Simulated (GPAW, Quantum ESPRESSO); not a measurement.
# Ti K-edge XANES of LaTiO3 (Pm-3m), part 4 of 4

Do two independent programs agree on the Ti K edge of LaTiO3 (Pm-3m)? The same cell and functional are run with XSpectra and with GPAW.

Quantum ESPRESSO 7.5 and GPAW 26.7.0; core-hole supercells, plane-wave PAW LDA.

So far. Step 10 (The field without a hole (GPAW)): The mesh shows no gap, so the system is treated as a metal and the core electron is put at the Fermi level (neutral cell). Step 11 (Spectrum without a core hole, Ti atom 2 (GPAW)): Main maxima below 28 eV (height): 4.2 eV (0.37), 12.7 eV (2.48) and 21.3 eV (1.93). A K edge sees empty p states.

**13. Spectrum with XCH, Ti atom 2 (GPAW)**

Level of this step: X-ray absorption from dipole matrix elements to empty bands, plane-wave PAW LDA (GPAW).

The holes are 5.5 Å apart. The excited electron is kept in the cell, where it fills the lowest empty states and screens the hole. After the field has converged, empty bands are computed with the density fixed and the dipole matrix elements are summed.

xas.py reads:

```python
import numpy as np
from ase import Atoms
from ase.parallel import parprint, paropen
from gpaw import GPAW, PW, FermiDirac, Mixer, MixerDif, setup_paths
from gpaw.test import gen
setup_paths.insert(0, '.')
gen('Ti', name='fch1s', xcname='LDA', corehole=(1, 0, 1), write_xml=True)
from gpaw.mpi import world
world.barrier()

atoms = Atoms('La2Ti2O6',
    cell=[[3.92, 0, 3.92],
     [0, 3.92, 3.92],
     [-3.92, 0, 3.92]],
    scaled_positions=[[0, 0, 0],
     [0.5, 0, 0.5],
     [0.25, 0.5, 0.75],
     [0.75, 0.5, 0.25],
     [0.5, 0, 0],
     [0, 0, 0.5],
     [0, 0.5, 0],
     [0.5, 0.5, 0.5],
     [0, 0.5, 0.5],
     [0.5, 0.5, 0]],
    pbc=True)
atoms.calc = calc = GPAW(legacy_gpaw=True, mode=PW(500), xc='LDA', setups={2: 'fch1s'},
    kpts={'size': (6, 6, 6), 'gamma': True}, occupations=FermiDirac(0.1),
    charge=-1, mixer=Mixer(0.1, 5, 50), maxiter=150,
    convergence={'density': 0.0001}, txt='scf.txt')
energy = atoms.get_potential_energy() + calc.get_reference_energy()
ef = calc.get_fermi_level()
out = dict(energy=energy, fermi=ef, forces=atoms.get_forces().tolist())
parprint(f'all-electron energy {energy:.4f} eV, Fermi level {ef:.4f} eV')
ev = np.array([[calc.get_eigenvalues(k, s) for k in range(len(calc.get_ibz_k_points()))] for s in range(calc.get_number_of_spins())])
out['homo'], out['lumo'], out['counts'] = ev[ev < ef].max(), ev[ev > ef].min(), sorted(set((ev < ef).sum((0, 2)).tolist()))
out['filled'] = (ev[:, 0] < ef).sum(1).tolist()

from ase.units import Ha
from gpaw.xas import dipole_matrix_elements
nb = int(calc.get_number_of_electrons() / 2) + 95
top, nb = nb, nb + 8 + nb // 12
nscf = calc.fixed_density(kpts={'size': (8, 8, 8), 'gamma': True}, nbands=nb,
    convergence={'bands': top, 'eigenstates': 1e-5}, maxiter=60, txt='nscf.txt')
cell = atoms.cell.array
ops = [cell.T @ U.T @ np.linalg.inv(cell.T) for U in nscf.wfs.kd.symmetry.op_scc]
E = np.arange(-6, 34, 0.1)
fwhm = np.interp(E, [4, 25], [0.94, 3.5])
Y, X, zero, highest = 0, 0, 1e9, 1e9
for spin in range(nscf.get_number_of_spins()):
    wfs = nscf.wfs
    A = dipole_matrix_elements(wfs.setups[2])
    eps = np.zeros((wfs.kd.nibzkpts, nb))
    d = np.zeros((3, A.shape[1], wfs.kd.nibzkpts, nb), complex)
    for kpt in wfs.kpt_u:
        if kpt.s == spin and 2 in kpt.P_ani:
            eps[kpt.k] = kpt.eps_n * Ha
            d[:, :, kpt.k] = (kpt.weight * wfs.nspins / 2) ** 0.5 * np.inner(A, kpt.P_ani[2])
    world.sum(eps)
    world.sum(d)
    T = np.einsum('amkn,bmkn->abkn', d, d.conj()).real
    T = sum(np.einsum('ai,ijkn,bj->abkn', R, T, R) for R in ops) / len(ops)
    empty = eps > ef
    zero, highest = min(zero, eps[empty].min()), min(highest, eps[:, top - 1].min())
    lines = [(eps, T, empty)] if spin == 0 else lines + [(eps, T, empty)]
for eps, T, empty in lines:
    f = np.einsum('aakn->akn', T).reshape(3, -1)
    x = eps.ravel() - zero
    w = np.interp(x, E, fwhm) / 2.35482
    g = np.exp(-0.5 * ((E[:, None] - x) / w) ** 2) / (w * (2 * np.pi) ** 0.5)
    Y = Y + (f * empty.ravel()) @ g.T
    X = X + (f * ~empty.ravel()) @ g.T
out.update(E=E.round(2).tolist(), xas=Y.tolist(), xes=X.tolist(), zero=zero, valid=highest - zero, nk=len(eps), nb=nb)
for i in range(0, len(E), 10):
    parprint(f'{E[i]:7.2f}', *(f'{v:10.3e}' for v in Y[:, i]))
import json
with paropen('out.json', 'w') as f:
    json.dump(out, f)
```

Run with:

```sh
OMP_NUM_THREADS=1 mpirun -n 4 gpaw python xas.py
```

Numbers of over 12 decimals in the logs are rounded to 6 here.

What it wrote:

```text
Input parameters:
  charge: -1
  convergence: {density: 0.0001}
  kpts: {gamma: True,
         size: (6, 6, 6)}
  maxiter: 150
  mixer: {backend: pulay,
          beta: 0.1,
          method: separate,
          nmaxold: 5,
          weight: 50}
  mode: {ecut: 500.0,
         name: pw}
  occupations: {fixmagmom: False,
                name: fermi-dirac,
                width: 0.1}
  setups: {2: fch1s}

Initialize ...

[... PAW data sets ...]

Reference energy: -515410.253008  # eV

Spin-paired calculation

[... convergence settings ...]
Symmetries present (total): 24
  [... symmetry matrices ...]

216 k-points: 6 x 6 x 6 Monkhorst-Pack grid + [1/12,1/12,1/12]
16 k-points in the irreducible part of the Brillouin zone
       k-points in crystal coordinates                weights
   0:     0.00000000    0.00000000    0.00000000          1/216
   1:     0.16666667    0.16666667    0.00000000          8/216
   2:     0.16666667    0.16666667    0.16666667          6/216
   3:     0.33333333    0.16666667    0.00000000         12/216
   4:     0.33333333    0.33333333   -0.33333333         12/216
   5:     0.33333333    0.33333333    0.00000000          8/216
   6:     0.33333333    0.33333333    0.16666667         24/216
   7:     0.33333333    0.33333333    0.33333333          6/216
   8:     0.50000000    0.33333333   -0.33333333         24/216
   9:     0.50000000    0.33333333    0.00000000         24/216
          ...
  15:     0.50000000    0.50000000    0.50000000          3/216

Wave functions: Plane wave expansion
  Cutoff energy: 500.000 eV
  Number of coefficients (min, max): 3026, 3119
  Pulay-stress correction: 0.000000 eV/Ang^3 (de/decut=0.000000)
  Using FFTW library
  Wavefunction extrapolation:
    Improved wavefunction reuse through dual PAW basis

Occupation numbers: Fermi-Dirac:
  width: 0.1000  # eV

Eigensolver
   Davidson(niter=2)

Densities:
  Coarse grid: 30*30*30 grid
  Fine grid: 60*60*60 grid
  Total Charge: 0.000000

Density mixing:
  Method: separate
  Backend: pulay
  Linear mixing parameter: 0.1
  old densities: 5
  Width of damping distribution: 1.1
  Damping of long wavelength oscillations: 50

[... Hamiltonian set-up ...]
Number of atoms: 10
Number of atomic orbitals: 90
Number of bands in calculation: 54
Number of valence electrons: 83
Bands to converge: occupied

... initialized

Initializing position-dependent things.

Density initialized from atomic densities
Creating initial wave functions:
  54 bands from LCAO basis set

        Ti   O    Ti

        O         O
            La

             O
       O         O

            La

Atomic positions and initial magnetic moments

Positions:
   0 La     0.000000    0.000000    0.000000    ( 0.0000,  0.0000,  0.0000)
   1 La     0.000000    0.000000    3.920000    ( 0.0000,  0.0000,  0.0000)
   2 Ti    -1.960000    1.960000    5.880000    ( 0.0000,  0.0000,  0.0000)
   3 Ti     1.960000    1.960000    5.880000    ( 0.0000,  0.0000,  0.0000)
   4 O      1.960000    0.000000    1.960000    ( 0.0000,  0.0000,  0.0000)
   5 O     -1.960000    0.000000    1.960000    ( 0.0000,  0.0000,  0.0000)
   6 O      0.000000    1.960000    1.960000    ( 0.0000,  0.0000,  0.0000)
   7 O      0.000000    1.960000    5.880000    ( 0.0000,  0.0000,  0.0000)
   8 O     -1.960000    1.960000    3.920000    ( 0.0000,  0.0000,  0.0000)
   9 O      1.960000    1.960000    3.920000    ( 0.0000,  0.0000,  0.0000)

Unit cell:
           periodic     x           y           z      points  spacing
  1. axis:    yes    3.920000    0.000000    3.920000    30     0.1509
  2. axis:    yes    0.000000    3.920000    3.920000    30     0.1307
  3. axis:    yes   -3.920000    0.000000    3.920000    30     0.1509

  Lengths:   5.543717   5.543717   5.543717
  Angles:   60.000000  90.000000  60.000000

Effective grid spacing dv^(1/3) = 0.1646

iter:   1  -118.461034
iter:   2  -107.667846   -0.02  -0.99
iter:   3  -106.485017   +0.18  -1.10
iter:   4  -104.110515   -0.40  -1.24
iter:   5  -104.130869   -0.39  -1.38
iter:   6  -104.274214   -0.85  -1.54
iter:   7  -103.962777   -1.00  -1.63
iter:   8  -103.944218   -1.22  -2.30
iter:   9  -103.974175c  -1.47  -2.29
iter:  10  -103.981130c  -1.65  -2.24
[...]
iter:  15  -104.019896   -2.26  -1.99
iter:  16  -103.960740   -1.29  -2.10
iter:  17  -103.959036   -2.19  -2.41
iter:  18  -103.980739c  -2.12  -2.39
iter:  19  -103.958958c  -2.41  -2.34
iter:  20  -103.958504c  -2.83  -2.54
iter:  21  -103.944988c  -2.39  -2.60
iter:  22  -103.944807c  -3.34  -2.82
[...]
iter:  27  -103.944169c  -5.00  -3.70
iter:  28  -103.943795c  -4.47  -3.93
iter:  29  -103.943927c  -5.14  -3.92
iter:  30  -103.943959c  -5.41  -4.40c
iter:  31  -103.943956c  -5.69  -4.44c
iter:  32  -103.943961c  -5.74  -4.49c
iter:  33  -103.943992c  -6.00  -4.66c
iter:  34  -103.943990c  -6.17  -4.66c
iter:  35  -103.943986c  -6.20  -4.68c
iter:  36  -103.943990c  -6.35  -4.75c
[...]
iter:  48  -103.943997c  -7.27  -6.49c
iter:  49  -103.943997c  -7.31  -6.51c
iter:  50  -103.943997c  -7.38  -6.59c
iter:  51  -103.943997c  -7.42c -6.49c

Converged after 51 iterations.

Dipole moment: (0.230459, -0.000000, -0.000000) |e|*Ang

Energy contributions relative to reference atoms: (reference = -515410.253008)

Kinetic:        +95.796737
Potential:      -95.048408
External:        +0.000000
XC:            -102.979987
Entropy (-ST):   -0.177361
Local:           -1.623658
SIC:             +0.000000
--------------------------
Free energy:   -104.032677
Extrapolated:  -103.943997

Showing only first 2 kpts
 Kpt  Band  Eigenvalues  Occupancy
  0    39      8.36223    2.00000
  0    40     10.86838    1.99993
  0    41     10.86838    1.99993
  0    42     10.86839    1.99993

  1    39      8.26170    2.00000
  1    40     11.10804    1.99921
  1    41     11.14769    1.99883
[...]
Fermi level: 11.89198

No gap
No difference between direct/indirect transitions

Forces in eV/Ang:
  0 La    0.00000    0.00000    0.00000
  1 La   -0.00000    0.00000    0.00000
  2 Ti    0.00000   -0.00000   -0.00000
  3 Ti    0.00000    0.00000    0.00000
  4 O     0.00000    0.17577    0.00000
  5 O    -0.00000   -0.17577    0.00000
  6 O     0.17577   -0.00000   -0.00000
  7 O    -0.17577    0.00000   -0.00000
  8 O     0.00000   -0.00000    0.17577
  9 O     0.00000    0.00000   -0.17577
Scalar-relativistic atomic LDA calculation for Ti (Titanium, Z=22)
Core hole in 1s state (1s occupation: 1.0)
600 radial gridpoints.
|------------------------------------------------|
|------------------------------------------------|
[... the atom generator's iteration count ...]

Energy contributions:
-------------------------
Kinetic:     +672.671614
XC:           -34.028348
Potential:  -1307.172598
-------------------------
Total:       -668.529332

state      eigenvalue         ekin         rmax
-----------------------------------------------
1s^1.0 :  -187.828620   240.500426        0.045
2s^2.0 :   -22.002726    43.832967        0.262
2p^6.0 :   -18.989232    43.629197        0.209
3s^2.0 :    -2.983269     9.467322        0.829
3p^6.0 :    -2.108060     8.391345        0.840
3d^2.0 :    -0.666650     5.344221        0.850
4s^2.0 :    -0.460559     1.379460        2.509
4p^0.0 :    -0.300118     0.992184        2.957
-----------------------------------------------
(units: Bohr and Hartree)

Generating PAW setup
Kinetic energy of the core from tauc = 593.006444694578
Cutoffs:
rc(s)=2.400
rc(p)=2.000
rc(d)=2.000
rc(vbar)=1.800
rc(comp)=2.300
rc(nct)=2.400

Kinetic energy of the core states: 589.941539
Charge: 1.0
Core electrons: 9.0
Valence electrons: 12.0
Pseudo-core charge: 0.000000
Shape function alpha=1.890
Pseudo-electron charge 5.350237
state    eigenvalue         norm
--------------------------------
3s(2) :    -2.983269     0.223229
4s(2) :    -0.460559     1.020774
3p(6) :    -2.108060     0.336604
4p(0) :    -0.300118     0.967107
3d(2) :    -0.666650     0.421304
*d    :     0.333350
--------------------------------

Diagonalizing with gridspacing h=0.050

state   all-electron     PAW
-------------------------------
3s:      -2.983269    -2.983558
3p:      -2.108060    -2.108705
3d:      -0.666650    -0.667242
*f:                   -0.026873
-------------------------------
all-electron energy -515514.1970 eV, Fermi level 11.8920 eV
[...]
31.00  6.197e-07  6.197e-07  6.197e-07
  32.00  6.112e-07  6.112e-07  6.112e-07
  33.00  5.797e-07  5.797e-07  5.797e-07
```

The Ti K spectrum, Ti atom 2, excited-electron core hole (neutral cell) (energy from the lowest empty level; intensity scaled to a mean of 1 over the first 20 eV):

```tsv
E (eV)	intensity
-2.0	0.00
-1.5	0.00
-1.0	0.00
-0.5	0.00
0.0	0.01
0.5	0.03
1.0	0.07
1.5	0.09
2.0	0.13
2.5	0.19
3.0	0.18
3.5	0.20
4.0	0.40
4.5	0.50
5.0	0.33
5.5	0.14
6.0	0.05
6.5	0.04
7.0	0.05
7.5	0.07
8.0	0.08
8.5	0.10
9.0	0.13
9.5	0.20
10.0	0.34
10.5	0.63
11.0	1.10
11.5	1.71
12.0	2.26
12.5	2.57
13.0	2.65
13.5	2.59
14.0	2.46
14.5	2.26
15.0	2.05
15.5	1.89
16.0	1.81
16.5	1.80
17.0	1.80
17.5	1.75
18.0	1.67
18.5	1.59
19.0	1.57
19.5	1.62
20.0	1.71
20.5	1.80
21.0	1.85
21.5	1.85
22.0	1.83
22.5	1.81
23.0	1.78
23.5	1.76
24.0	1.75
24.5	1.73
25.0	1.71
25.5	1.70
26.0	1.69
26.5	1.68
27.0	1.68
27.5	1.68
28.0	1.68
28.5	1.68
29.0	1.69
29.5	1.69
30.0	1.69
30.5	1.68
31.0	1.68
```

Main maxima below 30 eV (height): 4.4 eV (0.50), 13.0 eV (2.65) and 21.3 eV (1.86). 

The total-energy difference is 4970.65 eV. With the free-atom term of -22.68 eV for this edge, the photon energy is 4947.97 eV.

**14. The two programs side by side**

The line shapes differ (Lorentzian half width 0.47 eV up to 4 eV, rising linearly to 1.75 eV at 25 eV (not a setting of the program: the run's 0.47 eV curve was folded afterwards with a further Lorentzian above 4 eV), against Gaussian full width 0.94 eV up to 4 eV, rising linearly to 3.5 eV at 25 eV), so both get a further Gaussian of 1.5 eV full width before they are compared; the Lorentzian tails remain.

```tsv
E (eV)	XSpectra	GPAW
-2.00	0.05	0.00
-1.25	0.06	0.00
-0.50	0.07	0.01
0.25	0.09	0.03
1.00	0.12	0.07
1.75	0.16	0.12
2.50	0.21	0.17
3.25	0.26	0.23
4.00	0.33	0.34
4.75	0.34	0.34
5.50	0.27	0.19
6.25	0.23	0.08
7.00	0.24	0.06
7.75	0.28	0.08
8.50	0.35	0.11
9.25	0.47	0.21
10.00	0.67	0.45
10.75	0.99	0.96
11.50	1.43	1.67
12.25	1.82	2.28
13.00	2.03	2.54
13.75	2.07	2.48
14.50	2.01	2.25
15.25	1.90	2.01
16.00	1.84	1.86
16.75	1.83	1.79
17.50	1.81	1.73
18.25	1.76	1.65
19.00	1.75	1.62
19.75	1.80	1.68
20.50	1.86	1.78
21.25	1.88	1.83
22.00	1.87	1.83
22.75	1.86	1.80
23.50	1.84	1.76
24.25	1.83	1.74
25.00	1.81	1.71
25.75	1.80	1.70
26.50	1.81	1.68
27.25	1.82	1.68
28.00	1.83	1.68
28.75	1.83	1.68
29.50	1.83	1.69
30.25	1.81	1.68
31.00	1.79	1.68
```

```tsv
	XSpectra	GPAW
k mesh of the spectrum	6×6×6	8×8×8
cutoff (eV)	1020	500
highest intensity below 24 eV after the common broadening, eV (height)	13.7 (2.07)	13.2 (2.55)
zero, corrected photon energy (eV)	4949.1	4948.0
core time, hole field and spectrum	55 min	–
```

**15. With and without the hole**

XSpectra's curves. Both curves are counted from their own zero, so only the shift of weight within the empty states shows.

```tsv
E (eV)	no hole	XCH
-2.0	0.02	0.02
-1.0	0.03	0.03
0.0	0.05	0.04
1.0	0.08	0.08
2.0	0.12	0.13
3.0	0.25	0.18
4.0	0.30	0.31
5.0	0.26	0.28
6.0	0.17	0.13
7.0	0.14	0.13
8.0	0.18	0.17
9.0	0.24	0.22
10.0	0.36	0.42
11.0	1.05	0.85
12.0	1.79	2.05
13.0	2.35	2.41
14.0	2.25	2.42
15.0	1.97	2.03
16.0	1.99	1.76
17.0	2.01	2.15
18.0	1.69	1.81
19.0	1.48	1.47
20.0	2.35	2.15
21.0	1.79	2.08
22.0	2.57	2.09
23.0	2.20	2.15
24.0	1.84	1.97
25.0	2.27	2.03
26.0	2.05	1.89
27.0	2.26	2.17
28.0	1.95	1.99
29.0	2.03	2.16
30.0	2.58	2.20
31.0	1.74	1.93
32.0	2.51	1.94
```

With each curve scaled to its own mean, the area from −2 to 6 eV with the hole is 1.1 against 1.2, and the centre of weight from −1 to 20 eV moves by +0.0 eV (first and strongest maxima below 20 eV: 3.5 eV (0.30), 12.7 eV (2.41), 13.7 eV (2.37) and 14.6 eV (2.24) without the hole, 4.4 eV (0.37), 13.0 eV (2.42), 14.0 eV (2.42) and 17.4 eV (2.31) with it), a small effect on these measures.

**16. What came out**

| Item | Value |
| --- | --- |
| absorber and edge | Ti K, atom 2 of the ground-state input (counted from 1) |
| surroundings | 6 O at 1.96 Å (octahedral, site symmetry m-3m) |
| highest intensity below 24 eV (XSpectra, narrow line) | 14.0 eV above the zero, height 2.42 |
| photon energy of the zero, with the added terms | 4949.1 eV (raw 4971.7 eV; LDA puts this hole about 13 eV below PBE, itself good to a few eV) |

The two programs agree on where the features lie, less on their heights: 24 % r.m.s. remains over the first 14 eV after a relative shift of 0.2 eV, and their photon-energy zeros differ by 1.1 eV. What differs may come from the PAW partial waves, meshes, cutoffs and line shapes. In XSpectra the Ti K edge of atom 2, with 6 O at 1.96 Å (octahedral, site symmetry m-3m), has its highest intensity of the first 24 eV at 14.0 eV above the zero, near 4963 eV in photon energy (LDA puts this hole about 13 eV below PBE, itself good to a few eV), 2.4 times the mean level of the first 20 eV (Lorentzian half width 0.47 eV). In XSpectra: With each curve scaled to its own mean, the area from −2 to 6 eV with the hole is 1.1 against 1.2, and the centre of weight from −1 to 20 eV moves by +0.0 eV (first and strongest maxima below 20 eV: 3.5 eV (0.30), 12.7 eV (2.41), 13.7 eV (2.37) and 14.6 eV (2.24) without the hole, 4.4 eV (0.37), 13.0 eV (2.42), 14.0 eV (2.42) and 17.4 eV (2.31) with it), a small effect on these measures. In GPAW: With each curve scaled to its own mean, the area from −2 to 6 eV with the hole is 1.1 against 1.3, and the centre of weight from −1 to 20 eV moves by +0.1 eV (first and strongest maxima below 20 eV: 4.2 eV (0.37) and 12.7 eV (2.48) without the hole, 4.4 eV (0.50) and 13.0 eV (2.65) with it): the near-edge weight falls against the higher-lying part. 3 further runs of this session are left out of this account as redundant. The primitive cell holds an odd number of electrons, so a spin-paired run has to come out metallic; that is right for a metal, but some such compounds are magnetic or distorted insulators. Quadrupole 1s→3d transitions, which feed the pre-edge, are not in the dipole spectrum. The holes are only 5.5 Å apart, so the shape is probably not converged with cell size; no larger cell was run here. Lifetime broadening is put in by hand, and intensities beyond about 20 eV depend on it and on the partial waves. The structure is a published determination, not relaxed.

[Banner, clock and machine lines of the logs are left out without a mark of their own.]

[Logs are printed without paths, hosts, clocks, repeated set-up lines and the standing remarks that a program may print on its own settings, such as how far it seeks lower states.]

[Hosts, paths, dates, database ids (printed as entryN), source tags and the programs' standing remarks are cut or masked in the printed files.]

[Lists of maxima count a maximum above −3 eV only where it reaches 4 % of the highest in the window and stands out from its surroundings by 2 % of it (1.5 % where it reaches 55 %); shoulders and weaker maxima are passed over, and of the rest the first, up to two pre-edge ones and the few strongest are named.]
